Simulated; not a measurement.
# Charge state 0 of V_Rb in Rb2Ni3S4 (Fmmm), part 3 of 3

How does the lattice of Rb2Ni3S4 (Fmmm) respond to V_Rb at charge 0, and which states lie at the filling edge? The model is a cell of 36 host atoms with 1 Rb taken out.

Plane-wave PAW DFT, PBEsol; relaxation and single points of a defect supercell.

So far. Step 2 (Geometry, PBEsol): After 100 cycles the residual stands at 0.037, against 0.94 at cycle 51 and a least value of 0.019. The cap of 100 cycles in the input ended the loop.

### 4. Levels and charges at this geometry

Level of this step: plane-wave PAW DFT, PBEsol; single point of a neutral defect supercell on the structure relaxed with PBEsol.

This run also reports how far each state near the gap is spread, and the spin density at the nuclei.

Input file q0_M1.point/input.yaml:

```yaml
crystal:
  checkpoint: "../q0_M1.relax_smeared.run"
  host: checkpoint
basis:
  ecutwfc: 420
  xc_grid: 2
hamiltonian:
  xc: pbesol
kpoints:
  mp_grid: { grid: [1, 1, 1] }
magnetization:
  spin_polarized: true
  initial_magnetization: 1
  spin_locking: { lock_magnetization: hard }
scf:
  occupations: { method: fermi_dirac, width: 0.01 }
  max_iter: 100
output:
  forces: true
  eigenvalues: true
  charged_corrections:
    epsilon: [8.51, 8.48, 4.74]
    static_epsilon: [11.03, 10.99, 8.53]
    defect_position: [0.331068, 0.331068, 0.32427]
  eigenstates: { localisation: true }
  populations: true
  efg: {}
  band_densities: [{ bands: [v1, v1] }, { bands: [c1, c1] }]
  write_density: true
  write_potential: true
  volumetric_format: npy
  elf: true
checkpoint:
  read: "../q0_M1.relax_smeared.run"
  write: "../q0_M1.point.run"
  compress: false
  write_wavefunctions: false
  write_every: 100000
```

Command:

```
> dft run input.yaml --threads 4 --pin off --max-ram 6594MiB --backend cpu --events-out ev --progress --plain --runs-dir out
```

Numbers of over 12 decimals in the logs are rounded to 6 here.

Log:

```text
[...]
crystal.checkpoint: the structure is that of <dir>, a `relax` run, at its step 9: its result, under pbesol at a charge of 0 e; 35 atoms read, 0 with a starting moment; crystal.structure_sha256 for this input is
Rb: output.efg is read without spin–orbit coupling, which moves field gradients at and beside such atoms by some per cent and up to a factor of two; PAW files take it under magnetization.noncollinear and magnetization.spin_orbit
[...]
Crystal: 35 atoms, lattice volume = 779.007 Å³
Basis set: ecut = 420 eV, 15247 PW (Γ), exchange–correlation on 160×160×100 points (8 copies of the dense FFT grid, shifted against one another)
Bands: 226, of which v1, the nominal top of the filled ones, is band 188 counted from 1 (187 counted from 0)
Symmetry: 1 space group operations
[...]
k-points: 1
[...]
Starting moments: Σ|m| = 1 μB on 35 of 35 sites; this step starts from the density that it was given
[...]
SCF iter   1: F=—  HF=-106361.835995 eV  |F-HF|=—  |Δ(HF+E_count)|=         —  Δρ=2.61e-7 (↑5.43e-8 ↓2.61e-7)  dr2=8.28e-10  dr2_m=9.61e-11  M=1.000 μB ∫|m|=1.174 μB  β_m=0.30  ethr=1.00e-12  ⟨swp⟩=6.0  Hψ=1172  notcnv=0
[...]
SCF iter   2: F=-106361.835995 eV  HF=-106361.835995 eV  |F-HF|=3.23e-9  |Δ(HF+E_count)|=  1.46e-10  Δρ=5.04e-7 (↑2.04e-7 ↓5.04e-7)  dr2=3.36e-9  dr2_m=2.10e-10  M=1.000 μB ∫|m|=1.174 μB  ethr=1.00e-12  ⟨swp⟩=6.0  Hψ=2117  notcnv=0
SCF 1 converged in 2 iterations: F = -106361.835995 eV  dr2 = 3.36e-9
[...]
SCF converged after 2 iterations
Magnetization: 1.0000 μB (188.0000 up, 187.0000 down)
Absolute magnetization: 1.1726 μB (∫|ρ↑−ρ↓|, with the PAW one-centre terms)
[...]
Per-site moments (μB) at R_I (Å): [(0.000824072, 1.355998), (0.121308, 0.896232), (0.088577, 0.897378), [... 32 left out ...]
Free energy (F): -106361.835995 eV
[...]
Internal energy: -106361.835112 eV  (E = F + TS)
E sigma→0 (E₀):  -106361.835553 eV
Entropy (-TS):   -0.000883 eV (-0.025 meV/atom)
Fermi energy:    6.920306 (↑ 7.419948, ↓ 6.920166) eV
[...]
--- Forces (eV/Å), atoms counted from 1 ---
  atom   1  Rb     0.00052917     0.00125377     0.00238283
  atom   2  Ni     0.00254330     0.00105316    -0.00182785
  [... 1 atom left out ...]
  atom   4  Ni     0.00324274    -0.00183555     0.00152749
  atom   5  S     -0.00467025    -0.00006537    -0.00375338
  [... 1 atom left out ...]
  atom   7  S     -0.00076398     0.00246330     0.00144551
  [... 6 atoms left out ...]
  atom  14  S     -0.00141045     0.00084179     0.00482761
  [... 1 atom left out ...]
  atom  16  S      0.00224541     0.00034124    -0.00144470
  [... 5 atoms left out ...]
  atom  22  Ni     0.00613714    -0.00005678    -0.00102825
  atom  23  S     -0.00367238     0.00104074     0.00533251
  [... 1 atom left out ...]
  atom  25  S      0.00071757     0.00086801    -0.00208537
  [... 1 atom left out ...]
  atom  27  Rb     0.00266196    -0.00134067    -0.00348299
  [... 8 atoms left out ...]
  max |Σ_I F_I| component: 8.74e-6 eV/Å
--- PAW observables at the nuclei: V_zz in 10²¹ V/m², potentials from the cell's mean, atoms counted from 1 ---
  atom   1  Rb V_zz =    -1.925099   η = 0.7585   by run symmetry: allowed
            electrostatic potential = -5306.132793 V   contact ρ = 361342.717083 e/Å³   contact ρ_s (e/Å³): all electrons -0.029254, valence -0.029226
  [... 4 lines on atoms farther from the defect left out ...]
  atom   4  Ni V_zz =    -9.519944   η = 0.4072   by run symmetry: allowed
[...]
atom   5  S  V_zz =    -2.845147   η = 0.3935   by run symmetry: allowed
[...]
atom   7  S  V_zz =    -2.922498   η = 0.5354   by run symmetry: allowed
[...]
atom  14  S  V_zz =    -2.996977   η = 0.7712   by run symmetry: allowed
[...]
atom  16  S  V_zz =    -2.685956   η = 0.8582   by run symmetry: allowed
[...]
atom  22  Ni V_zz =    -9.259130   η = 0.4112   by run symmetry: allowed
[...]
atom  23  S  V_zz =    -2.040554   η = 0.4834   by run symmetry: allowed
[...]
atom  25  S  V_zz =    -2.215440   η = 0.4517   by run symmetry: allowed
[...]
atom  27  Rb V_zz =    -1.797060   η = 0.9682   by run symmetry: allowed
[...]
--- Band table (eV) ---
[...]
--- Löwdin populations: 35 sites ---
  site symbol       q [e]    m [muB]
     0     Rb      8.2726    -0.0013
     1     Ni     17.4795     0.1172
  [... 1 atom left out ...]
     3     Ni     17.4977     0.0768
     4      S      6.4378     0.0319
  [... 1 atom left out ...]
     6      S      6.4403     0.0324
  [... 6 atoms left out ...]
    13      S      6.4361     0.0373
  [... 1 atom left out ...]
    15      S      6.4460     0.0292
  [... 5 atoms left out ...]
    21     Ni     17.5026     0.0735
    22      S      6.4668     0.0019
  [... 1 atom left out ...]
    24      S      6.4569     0.0036
  [... 1 atom left out ...]
    26     Rb      8.2519    -0.0009
  [... 8 atoms left out ...]
  spilling = 0.009251 (of n_electrons = 375.000000)
--- Band densities, each state counted as filled ---
  window                                       electrons  max residual (eV)  cut levels
  bands: [v1, v1]                    1.000000 + 1.000000             2.0e-7           0
  bands: [c1, c1]                    1.000000 + 1.000000             1.1e-5           0
```

Wall time 13 s (4 threads of Arm Neoverse V2, shared host); peak memory 1.3 GiB.

States next to the filling edge at the first k-point, on the run's own zero (eigenstates.tsv). The participation number counts the atoms that a state is spread over, of 35; bands count from 0.

| spin | band | energy (eV) | occupation | participation | largest share on | share |
| --- | --- | --- | --- | --- | --- | --- |
| down | 181 | 6.766 | 1.00 | 16.0 | Ni12 | 0.13 |
| down | 182 | 6.781 | 1.00 | 16.8 | Ni22 | 0.11 |
| down | 183 | 6.840 | 1.00 | 12.3 | Ni29 | 0.18 |
| down | 184 | 6.841 | 1.00 | 13.3 | Ni21 | 0.15 |
| down | 185 | 6.853 | 1.00 | 13.3 | Ni21 | 0.13 |
| down | 186 | 6.867 | 0.99 | 15.9 | Ni11 | 0.13 |
| down | 187 | 6.970 | 0.01 | 17.1 | Ni2 | 0.10 |
| down | 188 | 8.041 | 0.00 | 22.7 | Ni13 | 0.09 |
| down | 189 | 8.080 | 0.00 | 22.9 | Ni3 | 0.09 |
| down | 190 | 8.166 | 0.00 | 19.4 | Ni12 | 0.11 |
| down | 191 | 8.191 | 0.00 | 22.9 | Ni4 | 0.09 |
| up | 182 | 6.709 | 1.00 | 14.3 | Ni31 | 0.17 |
| up | 183 | 6.745 | 1.00 | 17.4 | Ni31 | 0.12 |
| up | 184 | 6.780 | 1.00 | 13.1 | Ni30 | 0.14 |
| up | 185 | 6.791 | 1.00 | 10.1 | Ni30 | 0.25 |
| up | 186 | 6.803 | 1.00 | 8.9 | Ni21 | 0.27 |
| up | 187 | 6.834 | 1.00 | 21.8 | Ni31 | 0.08 |
| up | 188 | 8.005 | 0.00 | 22.3 | Ni13 | 0.09 |
| up | 189 | 8.054 | 0.00 | 22.7 | Ni3 | 0.10 |
| up | 190 | 8.118 | 0.00 | 17.5 | Ni12 | 0.14 |
| up | 191 | 8.155 | 0.00 | 21.4 | Ni4 | 0.11 |
| up | 192 | 8.241 | 0.00 | 22.9 | Ni21 | 0.09 |

Under PBEsol at the zone centre alone, the highest filled state is spin down, spread over 16 of 35 atoms, and the lowest empty one, 0.10 eV above it, is spin down, spread over 17 of 35 atoms.

Valence electrons by atom (Löwdin), nearest atoms first, with the excess over far atoms of the same element, which can also hold differences between inequivalent host sites (the log counts sites from 0):

| atom | distance from the centre (Å) | electrons | excess |
| --- | --- | --- | --- |
| S7 | 3.30 | 6.440 | -0.057 |
| S5 | 3.33 | 6.438 | -0.059 |
| S14 | 3.40 | 6.436 | -0.061 |
| S16 | 3.41 | 6.446 | -0.051 |
| S23 | 3.47 | 6.467 | -0.030 |
| S25 | 3.48 | 6.457 | -0.040 |
| Rb27 | 3.51 | 8.252 | -0.018 |
| Ni22 | 3.53 | 17.503 | -0.018 |

The largest moments in the atoms' spheres: Ni2 0.12, Ni29 0.10, Ni3 0.09, Ni12 0.08, Ni4 0.08, Ni22 0.08 μB.

Contact couplings A = (2/3) μ0 ge μB gN μN ρs / (2S h), for each element's most abundant magnetic isotope:

| atom | isotope | distance from the centre (Å) | contact spin density (e/Å³) | A (MHz) |
| --- | --- | --- | --- | --- |
| Ni3 | 61Ni | 3.62 | -0.146 | 8.6 |
| Ni12 | 61Ni | 3.61 | -0.131 | 7.8 |
| Ni2 | 61Ni | 3.63 | -0.0599 | 3.5 |
| Ni11 | 61Ni | 5.35 | -0.0535 | 3.2 |
| Rb1 | 85Rb | 3.56 | -0.0293 | -1.9 |
| Ni20 | 61Ni | 5.32 | -0.0308 | 1.8 |
| Rb9 | 85Rb | 5.50 | -0.0277 | -1.8 |
| Rb10 | 85Rb | 5.70 | -0.0259 | -1.7 |
| Rb19 | 85Rb | 5.72 | -0.0255 | -1.6 |
| Rb18 | 85Rb | 5.50 | -0.0241 | -1.5 |

Spin density in the ac plane at fractional y = 0.330, through the centre, with atoms of S and Rb within 0.45 Å of it.

Values in units of 1e-2 e/Å³, 11 rows by 16 columns, each cell a mean:
```
 0.0  0.0  0.0  0.0  0.0  0.0  0.0  0.1  0.1  0.0  0.0  0.0  0.0  0.0  0.0  0.0
 0.1  0.3  0.1  0.0  0.0  0.0  0.0  0.0  0.0  0.0  0.0  0.0  0.0  0.0  0.1  0.5
 0.3  0.9  0.1  0.0  0.0  0.0  0.0  0.0  0.0  0.0  0.0  0.0  0.0  0.0  0.4  1.2
 0.1  0.3  0.0  0.0  0.0  0.0  0.0  0.0 -0.1  0.0  0.0  0.0  0.0  0.0  0.2  0.3
 0.0  0.0  0.0  0.0  0.0  0.0  0.0  0.0  0.0  0.0  0.0  0.0  0.0  0.0  0.0  0.0
 0.0  0.0  0.0  0.0  0.0  0.0  0.0  0.0  0.0  0.0  0.0  0.0  0.0  0.0  0.0  0.0
 0.0  0.0  0.0  0.0  0.0  0.0  0.0  0.0  0.0  0.0  0.0  0.0  0.0  0.0  0.0  0.0
 0.0  0.0  0.0  0.0  0.0  0.0  0.0  0.0  0.0  0.0  0.0  0.0  0.0  0.0  0.0  0.0
 0.0  0.0  0.0  0.0  0.0  0.0  0.0  0.0  0.0  0.0  0.0  0.0  0.0  0.0  0.0  0.0
 0.0  0.0  0.0  0.0  0.0  0.0  0.0  0.1  0.2  0.1  0.0  0.0  0.0  0.0  0.0  0.0
 0.3  0.1  0.0  0.0  0.0  0.0  0.0  0.3  0.7  0.3  0.0  0.0  0.0  0.0  0.0  0.1
```
Columns run along a (11.4 Å), rows up along c (7.4 Å). Atoms in or near the plane, at fractional coordinates: S at (0.03, 0.79), Rb at (0.83, 0.32), S at (0.54, 0.80).

Valence density in the ac plane at fractional y = 0.330, through the centre, with atoms of S and Rb within 0.45 Å of it. It is the smooth field of the valence electrons, not physical close to the nuclei.

Values in e/Å³, 11 rows by 16 columns, each cell a mean:
```
0.6 0.4 0.1 0.0 0.0 0.0 0.1 0.3 0.6 0.4 0.1 0.1 0.0 0.0 0.1 0.2
1.0 0.6 0.1 0.1 0.1 0.1 0.1 0.6 1.0 0.6 0.1 0.1 0.1 0.1 0.1 0.6
1.0 0.6 0.1 0.1 0.1 0.1 0.2 0.8 1.0 0.6 0.1 0.1 0.1 0.1 0.2 0.9
0.7 0.2 0.0 0.1 0.1 0.0 0.1 0.5 0.6 0.2 0.0 0.0 0.1 0.0 0.1 0.6
0.1 0.0 0.0 0.0 0.0 0.0 0.0 0.1 0.1 0.0 0.0 0.0 0.0 0.0 0.1 0.1
0.0 0.0 0.0 0.0 0.0 0.0 0.0 0.0 0.0 0.0 0.0 0.0 0.1 0.3 0.2 0.0
0.0 0.0 0.0 0.0 0.0 0.0 0.0 0.0 0.0 0.0 0.0 0.1 0.8 1.7 1.0 0.1
0.1 0.1 0.0 0.0 0.0 0.0 0.0 0.0 0.0 0.1 0.0 0.2 1.6 1.7 1.2 0.1
0.2 0.2 0.1 0.0 0.0 0.0 0.0 0.0 0.2 0.2 0.1 0.1 0.9 1.2 0.3 0.1
0.5 0.5 0.1 0.0 0.0 0.0 0.0 0.1 0.5 0.5 0.1 0.1 0.1 0.1 0.1 0.1
0.8 0.6 0.1 0.0 0.0 0.0 0.1 0.3 1.3 0.7 0.1 0.0 0.0 0.0 0.1 0.2
```
Columns run along a (11.4 Å), rows up along c (7.4 Å). Atoms in or near the plane, at fractional coordinates: S at (0.03, 0.79), Rb at (0.83, 0.32), S at (0.54, 0.80).

Electrostatic potential energy in the ac plane at fractional y = 0.330, through the centre, with atoms of S and Rb within 0.45 Å of it. With pseudopotentials it is smooth inside the atoms' cores, unlike the true potential.

Values in eV, 11 rows by 16 columns, each cell a mean:
```
  1   5  10  11  11  11  10   7  -1   5  10  10  10  10  10   8
-22  -3  10  10   9   9  10  -2 -21  -3  10   9   9  10  10  -3
-30  -6   9   8   7   9   8 -15 -30  -5   9   8   8   9   8 -17
 -5   7  10   8   7   9  10   2  -3   8  10   9   8   9   9   0
 10  11  10   9   9  10  11  11  11  11  10   9   9   9   9  10
 11  11  11  11  11  11  11  12  12  11  11   9   6   2   5   9
 11  11  11  11  11  11  11  12  12  11  11   8  -9 -27 -13   7
 11  11  12  12  12  12  12  12  11  11  10   5 -24 -32 -17   7
  9   9  11  12  12  12  12  11  10   9  10   7 -10 -17   2   9
  3   3  10  12  12  12  12  10  -1   1   9   9   7   7   9   9
 -8  -3  10  11  11  11  11   6 -16  -5   9  10  10  10  10   8
```
Columns run along a (11.4 Å; values clipped at the 3rd and 97th percentile), rows up along c (7.4 Å). Atoms in or near the plane, at fractional coordinates: S at (0.03, 0.79), Rb at (0.83, 0.32), S at (0.54, 0.80).

From the caveats of place-levels on the PBEsol run of this state at the zone centre alone, each cut to its opening words:

- charge 0 (1 μB): its only k-point is the zone centre, where a defect's energies can be off by tenths of an eV or more
- charge 0 (1 μB): its displacements don't fall off away from the defect: farther atoms stand 0.062 Å off the host's places
- charge 0 (1 μB): flagged: stability check not made

### 5. Outcome

| Item | Value |
| --- | --- |
| charge | 0 |
| total moment | 1.00 μB, locked in the input |
| energy gained in the first finished relaxation of this state as set up | 0.49 eV, from the randomly displaced start |
| largest displacement from the ideal sites | 0.32 Å |
| atoms nearest to the centre | S 3.30, S 3.33, S 3.40, S 3.41, S 3.47, S 3.48, Rb 3.51, Ni 3.53 Å |
| highest filled state at the first k-point | spin down, spread over 16 of 35 atoms |
| lowest empty state at the first k-point | 0.10 eV above it, spin down, spread over 17 of 35 atoms |
| largest moment in an atom's sphere | 0.12 μB on Ni2 |

At charge 0 the cell relaxes by 0.49 eV from its start (a figure that depends in part on that start) in its first finished relaxation; after the last one (PBEsol) atoms stand up to 0.32 Å from the ideal sites; at the first k-point the highest filled state is spread over 16 of 35 atoms and the lowest empty one lies 0.10 eV above it. place-levels (PBEsol) holds charge 0 at 1 μB, and puts (+1/0) at -0.03 eV (with band filling) and (0/−1) at 0.05 eV above the valence top, with a gap of 0.69 eV. The energy fell by 0.488 eV from the randomly displaced start; against the sites as typed, Rb27 ends farthest off, by 0.32 Å, once the mean shift is taken out. Under PBEsol the spin or a carrier reads as spread out; as far as it is, those hyperfine couplings shrink as the cell grows and aren't those of a centre alone. Fixed occupations did not converge here, and a width of 0.01 eV did. Limits: sampling at the zone centre alone can move energies of charged and open-shell states by tenths of an eV or more in cells of this size; the images are only 7.4 Å apart; PBEsol makes the gap too small and tends to spread out bound carriers.

[Logs are printed without paths, hosts, clocks, repeated set-up lines and the standing remarks that a program may print on its own settings, such as how far it seeks lower states.]

[Hosts, paths, dates, database ids (printed as entryN), source tags and the programs' standing remarks are cut or masked in the printed files.]

[A defect's name tells the site on which it was built; relaxed atoms can leave that site.]

[For some hosts the program warned that the k-mesh of the response run may be too coarse for force constants and the static dielectric constant; such warnings are not shown here.]
